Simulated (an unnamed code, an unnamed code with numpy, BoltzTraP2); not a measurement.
## TlCl: Seebeck coefficient, 300 K against p-type doping, fitted and tested on a withheld row

System: TlCl, 2 Tl and 2 Cl in the cell, space group Cmcm. Cell as run: a = 6.144, b = 6.144, c = 4.569 Å, angles 90.0, 90.0, 141.1°, 4 atoms. From the study “TlCl: band edges, effective masses and transport”.

Method: DFT LDA, scalar-relativistic, plane waves, PAW (unnamed code). Settings shared by all rows: cutoff 420 eV. A second conduction valley lies only 0.014 eV higher, about kT at 300 K or less and within the error of the functional, so it shares the electrons and the place of the minimum is not settled. Semilocal functionals usually give gaps that are too small, and light masses that are too light along with them. Spin–orbit coupling is left out, which can shift and split bands of the heavier elements.

Boltzmann transport in rigid bands with a constant relaxation time, without phonon drag. Mean of the diagonal.

Results; the value marked ? is withheld:

| p-type doping (cm⁻³) | Seebeck coefficient, 300 K (μV/K) |
| --- | --- |
| 1.000e17 | 635.9 |
| 1.000e18 | 438.0 |
| 3.000e18 | ? |
| 1.000e19 | 245.5 |
| 3.000e19 | 162.5 |
| 1.000e20 | 90.9 |
| 3.000e20 | 58.8 |
| 1.000e21 | 45.9 |

**Question.** Choose a law, fit it, and give the withheld Seebeck coefficient, 300 K (p-type doping = 3.000e18 cm⁻³).

**Law.** For a non-degenerate semiconductor the Seebeck coefficient moves by (k/e) ln 10 = 198 μV/K for each decade of carriers, a straight line in log10 n. Only rows with |S| over 200 μV/K (a picked bound, near the onset of degeneracy) and past any maximum of |S| are used. In symbols, S = c0 + c1 log10 n, with Seebeck coefficient, 300 K in μV/K.

**Fit.** Least squares on 3 rows: the means are 18 for log10 n and 439.8 for the value; the sums about the means are Sxx = 2 and Sxy = -390.4. So c1 = Sxy/Sxx = -195.2 and c0 = 439.8 − c1 × 18 = 3953.4.

| p-type doping (cm⁻³) | log10 n | computed | fit | computed − fit |
| --- | --- | --- | --- | --- |
| 1.000e17 | 17 | 635.9 | 635.00 | 0.90 |
| 1.000e18 | 18 | 438.0 | 439.80 | -1.80 |
| 1.000e19 | 19 | 245.5 | 244.60 | 0.90 |

The slope is -195 μV/K a decade, 98 % of the non-degenerate 198.

**Prediction.** At p-type doping = 3.000e18 cm⁻³, log10 n = 18.477, so the law predicts 346.69 μV/K. The computed value is 344.7 μV/K, 1.99 below the prediction (0.6 % of it). The row lies between fitted rows, so this is an interpolation.

Measured cost of this study's runs, whether or not they are used above (unnamed code, LDA, TlCl, 4 atoms, cutoff 420 eV), all on 2 threads of Intel Xeon Platinum 8559C (Emerald Rapids), shared host:

| run | k-mesh | dense mesh | runs | wall time |
| --- | --- | --- | --- | --- |
| SCF | 4×4×4 | – | 1 | 0.87 s |
| cell relaxation | 6×6×6 | – | 1 | 14 s |
| cell relaxation | 8×8×6 | – | 2 | 6.1 to 15 s each |
| SCF | 8×8×6 | – | 2 | 2.7 to 10 s each |
| SCF, dense-mesh levels and bands, from a saved state | 8×8×6 | 14×14×12 | 1 | 13 s |
| SCF and states at listed k-points, from a saved state | 8×8×6 | – | 3 | 4.1 to 8.3 s each |

[Hosts, paths, dates, database ids (printed as entryN), source tags and the programs' standing remarks are cut or masked in the printed files.]
